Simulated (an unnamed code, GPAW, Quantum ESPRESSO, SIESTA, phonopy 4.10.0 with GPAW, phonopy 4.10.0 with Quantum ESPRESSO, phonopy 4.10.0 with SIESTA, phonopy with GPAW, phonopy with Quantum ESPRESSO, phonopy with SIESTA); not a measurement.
**CsCl (Pm-3m): modes at Γ in several programs**

Is this structure of CsCl (Pm-3m) stable at the zone centre, and do the programs agree?

Calculated with Quantum ESPRESSO 7.5; DFT LDA, plane waves, GBRV ultrasoft pseudopotentials (first level).

Most raw output is cut from this account.

### 1. Set-up

It takes space group Pm-3m (No. 221, cubic). Conventional cell: a = 4.123 Å, b = 4.123 Å, c = 4.123 Å, α = 90.00°, β = 90.00°, γ = 90.00°. Cs has 8 Cl at 3.57 Å nearest. Nearest to Cl lie 8 Cs at 3.57 Å. Farther neighbours and most contacts between anions are not listed.

### 2. A probe with smearing

A cheap run with smearing and empty bands tells whether the crystal has a gap, which sets the smearing width and the k meshes later on.

This step: DFT LDA, scalar-relativistic, plane waves, PAW; PAW set soft_1 (unnamed code).

Contents of input.yaml:

```yaml
crystal:
  lattice:
    - [4.123, 0.0, 0.0]
    - [0.0, 4.123, 0.0]
    - [0.0, 0.0, 4.123]
  atoms:
    - { symbol: Cs, position: [0.0, 0.0, 0.0] }
    - { symbol: Cl, position: [0.5, 0.5, 0.5] }
kpoints:
  mp_grid: { grid: [4, 4, 4] }
hamiltonian:
  xc: lda
  pseudopotentials: { kind: paw, paw: { folder: soft_1 }, xc_functional: pbe }
scf:
  occupations: { method: gaussian, width: 0.1 }
output:
  forces: true
  stress: true
  eigenvalues: true
```

Launch:

```console
$ dft run input.yaml --threads 4 --pin off --max-ram 9216MiB --backend cpu --events-out ev --progress --plain --runs-dir out
```

Run time: 2.4 s. Hardware: 4 threads of Intel Xeon at 2.70GHz, shared host; peak memory 0.32 GiB.

Worked out from the results:

```yaml
pressure: -2.095 GPa
gap_on_the_k_mesh: 4.846 eV
volume_per_atom: 35.04 Å³
```

A gap of 4.8 eV opens on this mesh, so the crystal is taken as an insulator; the start stands at -2.1 GPa.

### 3. Relaxing the cell, Quantum ESPRESSO LDA

A level has its own equilibrium cell, which is sought here; levels that aren't relaxed below take the first one's cell. Plane waves with GBRV ultrasoft potentials: the basis doesn't move with the atoms and converges with the cutoff.

This step: DFT LDA, plane waves, GBRV ultrasoft pseudopotentials (Quantum ESPRESSO 7.5).

Contents of relax.py:

```python
import os
import numpy as np
from ase.io import read, write
from ase.calculators.espresso import Espresso, EspressoProfile
from ase.constraints import FixSymmetry
from ase.optimize import BFGS
from ase.filters import FrechetCellFilter

def calculator(label):
    return Espresso(profile=EspressoProfile(command='mpirun -n 4 pw.x -nk 4', pseudo_dir=os.path.abspath('pseudo')), directory=label,
                    pseudopotentials={'Cs': 'Cs.upf', 'Cl': 'Cl.upf'}, kpts=(6, 6, 6),
                    input_data=dict(ecutwfc=54.0, ecutrho=324.0, occupations='smearing', smearing='gaussian', degauss=0.002, conv_thr=1e-10,
                                    mixing_beta=0.7, electron_maxstep=200, tprnfor=True, tstress=True))

atoms = read('POSCAR')
atoms.set_constraint(FixSymmetry(atoms, symprec=1e-3))
atoms.calc = calculator('relax')
opt = BFGS(FrechetCellFilter(atoms), trajectory='relax.traj')
if not opt.run(fmax=0.002, steps=80):
    raise RuntimeError('relaxation not converged')
print('cell', atoms.cell.cellpar().round(4), 'volume per atom', round(atoms.get_volume() / len(atoms), 4))
```

Contents of POSCAR:

```
Cs Cl
 1.0000000000000000
     4.1230000000000002    0.0000000000000000    0.0000000000000000
     0.0000000000000000    4.1230000000000002    0.0000000000000000
     0.0000000000000000    0.0000000000000000    4.1230000000000002
 Cs  Cl 
   1   1
Direct
  0.0000000000000000  0.0000000000000000  0.0000000000000000
  0.5000000000000000  0.5000000000000000  0.5000000000000000
```

Launch:

```console
$ python relax.py
```

Relaxation path:

```tsv
step	energy less that of the first step (eV)	volume (Å³)
1	0.0000	70.09
2	-0.0094	69.37
3	-0.0564	60.64
4	-0.0598	62.52
5	-0.0598	62.23
```

```tsv
conventional cell, symmetrised	before	after	change
a (Å)	4.123	3.963	-3.9 %
b (Å)	4.123	3.963	-3.9 %
c (Å)	4.123	3.963	-3.9 %
volume (Å³/atom)	35.04	31.11	-11.2 %
```

The relaxed structure:

```
CELL_PARAMETERS angstrom
3.96277 0.00000 0.00000
0.00000 3.96277 0.00000
0.00000 0.00000 3.96277
ATOMIC_POSITIONS crystal
Cs 0.00000 0.00000 0.00000
Cl 0.50000 0.50000 0.50000
```

Worked out from the results:

```yaml
volume_per_atom: 31.11 Å³
```

The cutoff is raised for this step, since the stress converges more slowly than the forces and a low one would shrink the cell.

### 4. Forces on displaced atoms, Quantum ESPRESSO LDA (own cell)

At the zone centre all cells move alike, so single atoms of the unit cell are moved, by 0.02 Å along the few directions that symmetry leaves unlike.

Contents of forces.py:

```python
import os
import numpy as np
from ase.io import read, write
from ase.calculators.espresso import Espresso, EspressoProfile
from glob import glob

def calculator(label):
    return Espresso(profile=EspressoProfile(command='mpirun -n 4 pw.x -nk 4', pseudo_dir=os.path.abspath('pseudo')), directory=label,
                    pseudopotentials={'Cs': 'Cs.upf', 'Cl': 'Cl.upf'}, kpts=(6, 6, 6),
                    input_data=dict(ecutwfc=40.0, ecutrho=240.0, occupations='smearing', smearing='gaussian', degauss=0.002, conv_thr=1e-10,
                                    mixing_beta=0.7, electron_maxstep=200, tprnfor=True, tstress=False))

forces = []
for name in sorted(glob('POSCAR-*')):
    atoms = read(name, format='vasp')
    atoms.calc = calculator(name.replace('POSCAR', 'disp'))
    forces.append(atoms.get_forces())
    print(name, 'energy', round(atoms.get_potential_energy(), 6), 'eV  largest force', round(float(abs(forces[-1]).max()), 5), 'eV/A', flush=True)
np.save('forces.npy', np.array(forces))
```

Contents of POSCAR:

```
Cs Cl
 1.0000000000000000
     3.9627694999999985    0.0000000000000000    0.0000000000000000
     0.0000000000000000    3.9627694999999985    0.0000000000000000
     0.0000000000000000    0.0000000000000000    3.9627694999999985
 Cs  Cl 
   1   1
Direct
  0.0000000000000000  0.0000000000000000  0.0000000000000000
  0.5000000000000000  0.5000000000000000  0.5000000000000000
```

Contents of displace.py:

```python
import phonopy
from phonopy.interface.calculator import read_crystal_structure, write_supercells_with_displacements

cell, info = read_crystal_structure('POSCAR', interface_mode='vasp')
ph = phonopy.Phonopy(cell, supercell_matrix=[1, 1, 1], primitive_matrix='P')
ph.generate_displacements(distance=0.02)
write_supercells_with_displacements('vasp', ph.supercell, ph.supercells_with_displacements)
ph.save('phonopy_disp.yaml')
print(len(ph.supercells_with_displacements), 'displaced supercells of', len(ph.supercell), 'atoms')
```

Launch:

```console
$ python displace.py
$ python forces.py
```

The largest force component is 0.026 eV/Å. The forces are taken at 40 Ry, well under the cutoff of the relaxation, so they carry a larger basis error.

### 5. Force constants by phonopy, Quantum ESPRESSO LDA (own cell)

Forces over shifts give the constants, symmetry fills in the rest, and the drift of the forces is removed so that the acoustic modes vanish at Γ.

Contents of phonons.py:

```python
import numpy as np
import phonopy

ph = phonopy.load('phonopy_disp.yaml', produce_fc=False, is_nac=False)
f = np.load('forces.npy')
ph.forces = f - f.mean(axis=1, keepdims=True)
ph.produce_force_constants()
ph.symmetrize_force_constants()
ph.run_qpoints([[0, 0, 0]])
print('THz', np.round(ph.qpoints.frequencies[0], 3))
ph.set_irreps([0, 0, 0], degeneracy_tolerance=0.05)
ph.show_irreps()
```

Launch:

```console
$ python phonons.py
```

Worked out from the results:

| Item | Value |
| --- | --- |
| highest optical zone-centre mode (no LO-TO term) | 111.9 cm⁻¹ |
| lowest optical zone-centre mode | 111.9 cm⁻¹ |

No LO-TO term; unit eigenvectors of the mass-weighted matrix. The modes at Γ (shares of kinetic energy by element, %):

```tsv
mode	frequency (cm⁻¹)	symmetry	Cs %	Cl %
1	0.0	T1u	79	21
2	0.0	T1u	79	21
3	0.0	T1u	79	21
4	111.9	T1u	21	79
5	111.9	T1u	21	79
6	111.9	T1u	21	79
```

Displacements in mode 6 (111.9 cm⁻¹), the largest set to 1:
```
Cs1  0.00  0.00 -0.27
Cl2  0.00  0.00  1.00
```

The lowest optical mode at Γ lies at 112 cm⁻¹.

### 6. Relaxing the cell, GPAW LDA

A level has its own equilibrium cell, which is sought here; levels that aren't relaxed below take the first one's cell. Plane waves don't move with the atoms and converge with the cutoff; the PAW setups add fixed atomic parts.

This step: DFT LDA, scalar-relativistic, plane waves, GPAW PAW setups (GPAW 26.7.0).

Contents of relax.py:

```python
import os
import numpy as np
from ase.io import read, write
from gpaw import GPAW, PW, FermiDirac
from ase.constraints import FixSymmetry
from ase.optimize import BFGS
from ase.filters import FrechetCellFilter

def calculator(label):
    return GPAW(mode=PW(650), xc='LDA', kpts={'size': (6, 6, 6), 'gamma': True}, occupations=FermiDirac(0.01),
                convergence={'forces': 1e-4, 'density': 1e-7}, maxiter=200, txt=label + '.txt')

atoms = read('POSCAR')
atoms.set_constraint(FixSymmetry(atoms, symprec=1e-3))
atoms.calc = calculator('relax')
opt = BFGS(FrechetCellFilter(atoms), trajectory='relax.traj')
if not opt.run(fmax=0.002, steps=80):
    raise RuntimeError('relaxation not converged')
print('cell', atoms.cell.cellpar().round(4), 'volume per atom', round(atoms.get_volume() / len(atoms), 4))
```

POSCAR is that of step 4.

Launch:

```console
$ mpirun -n 4 gpaw python relax.py
```

Relaxation path:

```tsv
step	energy less that of the first step (eV)	volume (Å³)
1	0.0000	62.23
2	-0.0001	62.28
3	-0.0005	62.74
```

```tsv
conventional cell, symmetrised	before	after	change
a (Å)	3.963	3.974	+0.3 %
b (Å)	3.963	3.974	+0.3 %
c (Å)	3.963	3.974	+0.3 %
volume (Å³/atom)	31.11	31.37	+0.8 %
```

The relaxed structure:

```xyz
2
Lattice="3.9735 0.0000 0.0000 0.0000 3.9735 0.0000 0.0000 0.0000 3.9735" Properties=species:S:1:pos:R:3 pbc="T T T"
Cs    0.0000    0.0000    0.0000
Cl    1.9868    1.9868    1.9868
```

Worked out from the results:

```yaml
volume_per_atom: 31.37 Å³
```

Its volume is 0.8 % above that of the first level. The cutoff is raised for this step, since the stress converges more slowly than the forces and a low one would shrink the cell.

### 7. Forces on displaced atoms, GPAW LDA (own cell)

Contents of forces.py:

```python
import os
import numpy as np
from ase.io import read, write
from gpaw import GPAW, PW, FermiDirac
from glob import glob
from ase.parallel import parprint, world

def calculator(label):
    return GPAW(mode=PW(600), xc='LDA', kpts={'size': (6, 6, 6), 'gamma': True}, occupations=FermiDirac(0.01),
                convergence={'forces': 1e-4, 'density': 1e-7}, maxiter=200, txt=label + '.txt')

forces = []
for name in sorted(glob('POSCAR-*')):
    atoms = read(name, format='vasp')
    atoms.calc = calculator(name.replace('POSCAR', 'disp'))
    forces.append(atoms.get_forces())
    parprint(name, 'energy', round(atoms.get_potential_energy(), 6), 'eV  largest force', round(float(abs(forces[-1]).max()), 5), 'eV/A', flush=True)
if world.rank == 0:
    np.save('forces.npy', np.array(forces))
```

Contents of POSCAR:

```
Cs Cl
 1.0000000000000000
     3.9735153000000007    0.0000000000000000    0.0000000000000000
     0.0000000000000000    3.9735153000000007    0.0000000000000000
     0.0000000000000000    0.0000000000000000    3.9735153000000007
 Cs  Cl 
   1   1
Direct
  0.0000000000000000  0.0000000000000000  0.0000000000000000
  0.5000000000000000  0.5000000000000000  0.5000000000000000
```

displace.py is that of step 4.

Launch:

```console
$ python displace.py
$ mpirun -n 4 gpaw python forces.py
```

Worked out from the results:

```
net force left over, by displaced cell : 0, 0 eV/Å
```

The largest force component is 0.026 eV/Å.

### 8. From forces to phonons, GPAW LDA (own cell)

phonons.py is that of step 5.

Launch:

```console
$ python phonons.py
```

Worked out from the results:

```yaml
highest_optical_zone_centre_mode_no_lo_to_term: 111.6 cm⁻¹
lowest_optical_zone_centre_mode: 111.6 cm⁻¹
```

No LO-TO term; unit eigenvectors of the mass-weighted matrix. The modes at Γ (shares of kinetic energy by element, %):

```tsv
mode	frequency (cm⁻¹)	symmetry	Cs %	Cl %
1	0.0	T1u	79	21
2	0.0	T1u	79	21
3	0.0	T1u	79	21
4	111.6	T1u	21	79
5	111.6	T1u	21	79
6	111.6	T1u	21	79
```

The highest optical mode goes from 111.9 cm⁻¹ in the first level to 111.6 cm⁻¹, in a cell 0.8 % larger.

### 9. Side by side: Quantum ESPRESSO LDA GBRV ultrasoft 40 (own cell) and GPAW LDA 600 (own cell)

Modes are matched by rank at each shared wavevector, so modes of unlike symmetry can be paired where their order differs.

Numbers from this step:

* root-mean-square difference: 0.27 cm⁻¹
* largest difference: 0.27 cm⁻¹

Mode numbers are those of the first run; the acoustic modes at Γ are left out. Frequencies side by side, by row:

```tsv
q (reciprocal lattice)	mode	Quantum ESPRESSO LDA GBRV ultrasoft 40 (own cell) (cm⁻¹)	GPAW LDA 600 (own cell) (cm⁻¹)
0 0 0	4	111.9	111.6
0 0 0	5	111.9	111.6
0 0 0	6	111.9	111.6
```

The largest difference on the solved modes is 0.27 cm⁻¹, 0.24 % of the first level's highest frequency.

### 10. Relaxing the cell, SIESTA LDA DZP

A level has its own equilibrium cell, which is sought here; levels that aren't relaxed below take the first one's cell. Strictly confined atomic orbitals (DZP) keep the basis small; forces then carry an error of the basis and a ripple from the real-space grid.

This step: DFT LDA, numerical atomic orbitals (DZP), PseudoDojo norm-conserving pseudopotentials converted to PSML (SIESTA 5.4.2).

Contents of relax.py:

```python
import os
import numpy as np
from ase.io import read, write
from ase.units import Rydberg
from ase.calculators.siesta import Siesta
from ase.calculators.siesta.parameters import Species
from ase.constraints import FixSymmetry
from ase.optimize import BFGS
from ase.filters import FrechetCellFilter

def calculator(label):
    return Siesta(label='siesta', directory=label, command='mpirun -n 4 siesta < PREFIX.fdf > PREFIX.out', xc='PW92', basis_set='DZP',
                  energy_shift=0.005 * Rydberg, mesh_cutoff=800 * Rydberg, spin='non-polarized', pseudo_path=os.path.abspath('pseudo'), symlink_pseudos=True,
                  species=[Species(symbol=e, basis_set='DZP', pseudopotential=e + '.psml') for e in ['Cs', 'Cl']],
                  fdf_arguments={'kgrid.MonkhorstPack': ['6 0 0 0.0', '0 6 0 0.0', '0 0 6 0.0'], 'SCF.DM.Tolerance': 1e-6, 'MaxSCFIterations': 200, 'SCF.MustConverge': True,
                                 'ElectronicTemperature': '0.01 eV', 'SCF.Mixer.Weight': 0.2, 'SCF.Mixer.History': 8, 'Diag.ParallelOverK': True,
                                 'Grid.CellSampling': ['0.5 0.5 0.0', '0.5 0.0 0.5', '0.0 0.5 0.5']})

atoms = read('POSCAR')
atoms.set_constraint(FixSymmetry(atoms, symprec=1e-3))
atoms.calc = calculator('relax')
opt = BFGS(FrechetCellFilter(atoms), trajectory='relax.traj')
if not opt.run(fmax=0.002, steps=80):
    raise RuntimeError('relaxation not converged')
print('cell', atoms.cell.cellpar().round(4), 'volume per atom', round(atoms.get_volume() / len(atoms), 4))
```

Contents of POSCAR:

```
Cs Cl
 1.0000000000000000
     3.9627694999999985    0.0000000000000000    0.0000000000000000
     0.0000000000000000    3.9627694999999985    0.0000000000000000
     0.0000000000000000    0.0000000000000000    3.9627694999999985
 Cs  Cl 
   1   1
Direct
  0.0000000000000000  0.0000000000000000  0.0000000000000000
  0.5000000000000000  0.5000000000000000  0.5000000000000000
```

Launch:

```console
$ python relax.py
```

Relaxation path:

```tsv
step	energy less that of the first step (eV)	volume (Å³)
1	0.0000	62.23
2	-0.0015	62.49
3	-0.0070	64.56
```

```tsv
conventional cell, symmetrised	before	after	change
a (Å)	3.963	4.012	+1.2 %
b (Å)	3.963	4.012	+1.2 %
c (Å)	3.963	4.012	+1.2 %
volume (Å³/atom)	31.11	32.28	+3.7 %
```

The relaxed structure:

```
Cs Cl
1.0
     4.01156    0.00000    0.00000
     0.00000    4.01156    0.00000
     0.00000    0.00000    4.01156
Cs Cl
1 1
Direct
  0.00000 0.00000 0.00000
  0.50000 0.50000 0.50000
```

Worked out from the results:

| Item | Value |
| --- | --- |
| volume per atom | 32.28 Å³ |

Its volume is 3.7 % above that of the first level.

### 11. Displaced cells, SIESTA LDA DZP (own cell)

Contents of forces.py:

```python
import os
import numpy as np
from ase.io import read, write
from ase.units import Rydberg
from ase.calculators.siesta import Siesta
from ase.calculators.siesta.parameters import Species
from glob import glob

def calculator(label):
    return Siesta(label='siesta', directory=label, command='mpirun -n 4 siesta < PREFIX.fdf > PREFIX.out', xc='PW92', basis_set='DZP',
                  energy_shift=0.005 * Rydberg, mesh_cutoff=800 * Rydberg, spin='non-polarized', pseudo_path=os.path.abspath('pseudo'), symlink_pseudos=True,
                  species=[Species(symbol=e, basis_set='DZP', pseudopotential=e + '.psml') for e in ['Cs', 'Cl']],
                  fdf_arguments={'kgrid.MonkhorstPack': ['6 0 0 0.0', '0 6 0 0.0', '0 0 6 0.0'], 'SCF.DM.Tolerance': 1e-6, 'MaxSCFIterations': 200, 'SCF.MustConverge': True,
                                 'ElectronicTemperature': '0.01 eV', 'SCF.Mixer.Weight': 0.2, 'SCF.Mixer.History': 8, 'Diag.ParallelOverK': True,
                                 'Grid.CellSampling': ['0.5 0.5 0.0', '0.5 0.0 0.5', '0.0 0.5 0.5']})

forces = []
for name in sorted(glob('POSCAR-*')):
    atoms = read(name, format='vasp')
    atoms.calc = calculator(name.replace('POSCAR', 'disp'))
    forces.append(atoms.get_forces())
    print(name, 'energy', round(atoms.get_potential_energy(), 6), 'eV  largest force', round(float(abs(forces[-1]).max()), 5), 'eV/A', flush=True)
np.save('forces.npy', np.array(forces))
```

Contents of POSCAR:

```
Cs Cl
 1.0000000000000000
     4.0115596000000018    0.0000000000000000    0.0000000000000000
     0.0000000000000000    4.0115596000000018    0.0000000000000000
     0.0000000000000000    0.0000000000000000    4.0115596000000018
 Cs  Cl 
   1   1
Direct
  0.0000000000000000  0.0000000000000000  0.0000000000000000
  0.5000000000000000  0.5000000000000000  0.5000000000000000
```

displace.py is that of step 7.

Launch:

```console
$ python displace.py
$ python forces.py
```

Worked out from the results:

```yaml
net_force_left_over_by_displaced_cell: 3.00e-5, 4.20e-4 eV/Å
```

The largest force component is 0.029 eV/Å.

### 12. From forces to phonons, SIESTA LDA DZP (own cell)

phonons.py is that of step 8.

Launch:

```console
$ python phonons.py
```

Numbers from this step:

```yaml
highest_optical_zone_centre_mode_no_lo_to_term: 118.8 cm⁻¹
lowest_optical_zone_centre_mode: 118.8 cm⁻¹
```

No LO-TO term; unit eigenvectors of the mass-weighted matrix. Modes at Γ, with each element's share of the kinetic energy:

```tsv
mode	frequency (cm⁻¹)	symmetry	Cs %	Cl %
1	0.0	T1u	79	21
2	0.0	T1u	79	21
3	0.0	T1u	79	21
4	118.8	T1u	21	79
5	118.8	T1u	21	79
6	118.8	T1u	21	79
```

The highest optical mode goes from 112 cm⁻¹ in the first level to 119 cm⁻¹, in a cell 3.7 % larger.

### 13. Side by side: Quantum ESPRESSO LDA GBRV ultrasoft 40 (own cell) and SIESTA LDA DZP (own cell)

Worked out from the results:

- root-mean-square difference: 6.99 cm⁻¹
- largest difference: 6.99 cm⁻¹

Optical modes, paired by symmetry label. Frequencies side by side, by row:

```tsv
q (reciprocal lattice)	mode	Quantum ESPRESSO LDA GBRV ultrasoft 40 (own cell) (cm⁻¹)	SIESTA LDA DZP (own cell) (cm⁻¹)
0 0 0	4	111.9	118.8
0 0 0	5	111.9	118.8
0 0 0	6	111.9	118.8
```

The largest difference on the solved modes is 7.0 cm⁻¹, 6.2 % of the first level's highest frequency, on a mode that goes from 112 to 119 cm⁻¹.

### 14. The ladder

Results are set side by side.

Optical modes at the zone centre, no LO-TO term. Levels:

```tsv
level	volume (Å³/atom)	highest (cm⁻¹)	median (cm⁻¹)	lowest optical (cm⁻¹)	imaginary modes
Quantum ESPRESSO LDA GBRV ultrasoft 40 (own cell)	31.11	111.9	111.9	111.9	0
GPAW LDA 600 (own cell)	31.37	111.6	111.6	111.6	0
SIESTA LDA DZP (own cell)	32.28	118.8	118.8	118.8	0
```

The highest mode spans 111.6 to 118.8 cm⁻¹ over the rows.

### 15. Summary of results

```json
{"space group after relaxation": "Pm-3m", "highest and lowest optical mode, Quantum ESPRESSO LDA GBRV ultrasoft 40 (own cell)": "112 and 112 cm⁻¹", "highest and lowest optical mode, GPAW LDA 600 (own cell)": "112 and 112 cm⁻¹", "highest and lowest optical mode, SIESTA LDA DZP (own cell)": "119 and 119 cm⁻¹", "highest optical zone-centre mode (no LO-TO term) (first level)": "111.9 cm⁻¹"}
```

With Quantum ESPRESSO LDA the optical modes of CsCl at the zone centre lie at 112 cm⁻¹, so it is stable at Γ. Without the LO-TO term the highest polar mode is the transverse one. Each in its own relaxed cell, GPAW LDA 600 misses Quantum ESPRESSO LDA GBRV ultrasoft 40 by 0.24 %, and SIESTA LDA DZP, the farthest, misses it by 6.2 % of its highest frequency (root mean square). GPAW LDA 600 (own cell) and SIESTA LDA DZP (own cell) stand 6.5 % apart by the same measure. Where modes are paired by rank, a crossing of modes can hide larger changes than these shares show. No row of the table has an imaginary mode at the zone centre; other wavevectors were not solved. No LO-TO term was added to the displaced-cell results, so polar modes near Γ lack their splitting. These are harmonic frequencies at zero temperature: anharmonic shifts and linewidths and thermal expansion are left out. Spin-orbit coupling is left out, which can matter for the heavy elements here. The unnamed code's run uses PAW files made for PBE under another functional.

[Host names and launcher messages were left out of these logs when they were recorded.]

[Logs are printed without paths, hosts, clocks, repeated set-up lines and the standing remarks that a program may print on its own settings, such as how far it seeks lower states.]

[Hosts, paths, dates, database ids (printed as entryN), source tags and the programs' standing remarks are cut or masked in the printed files.]
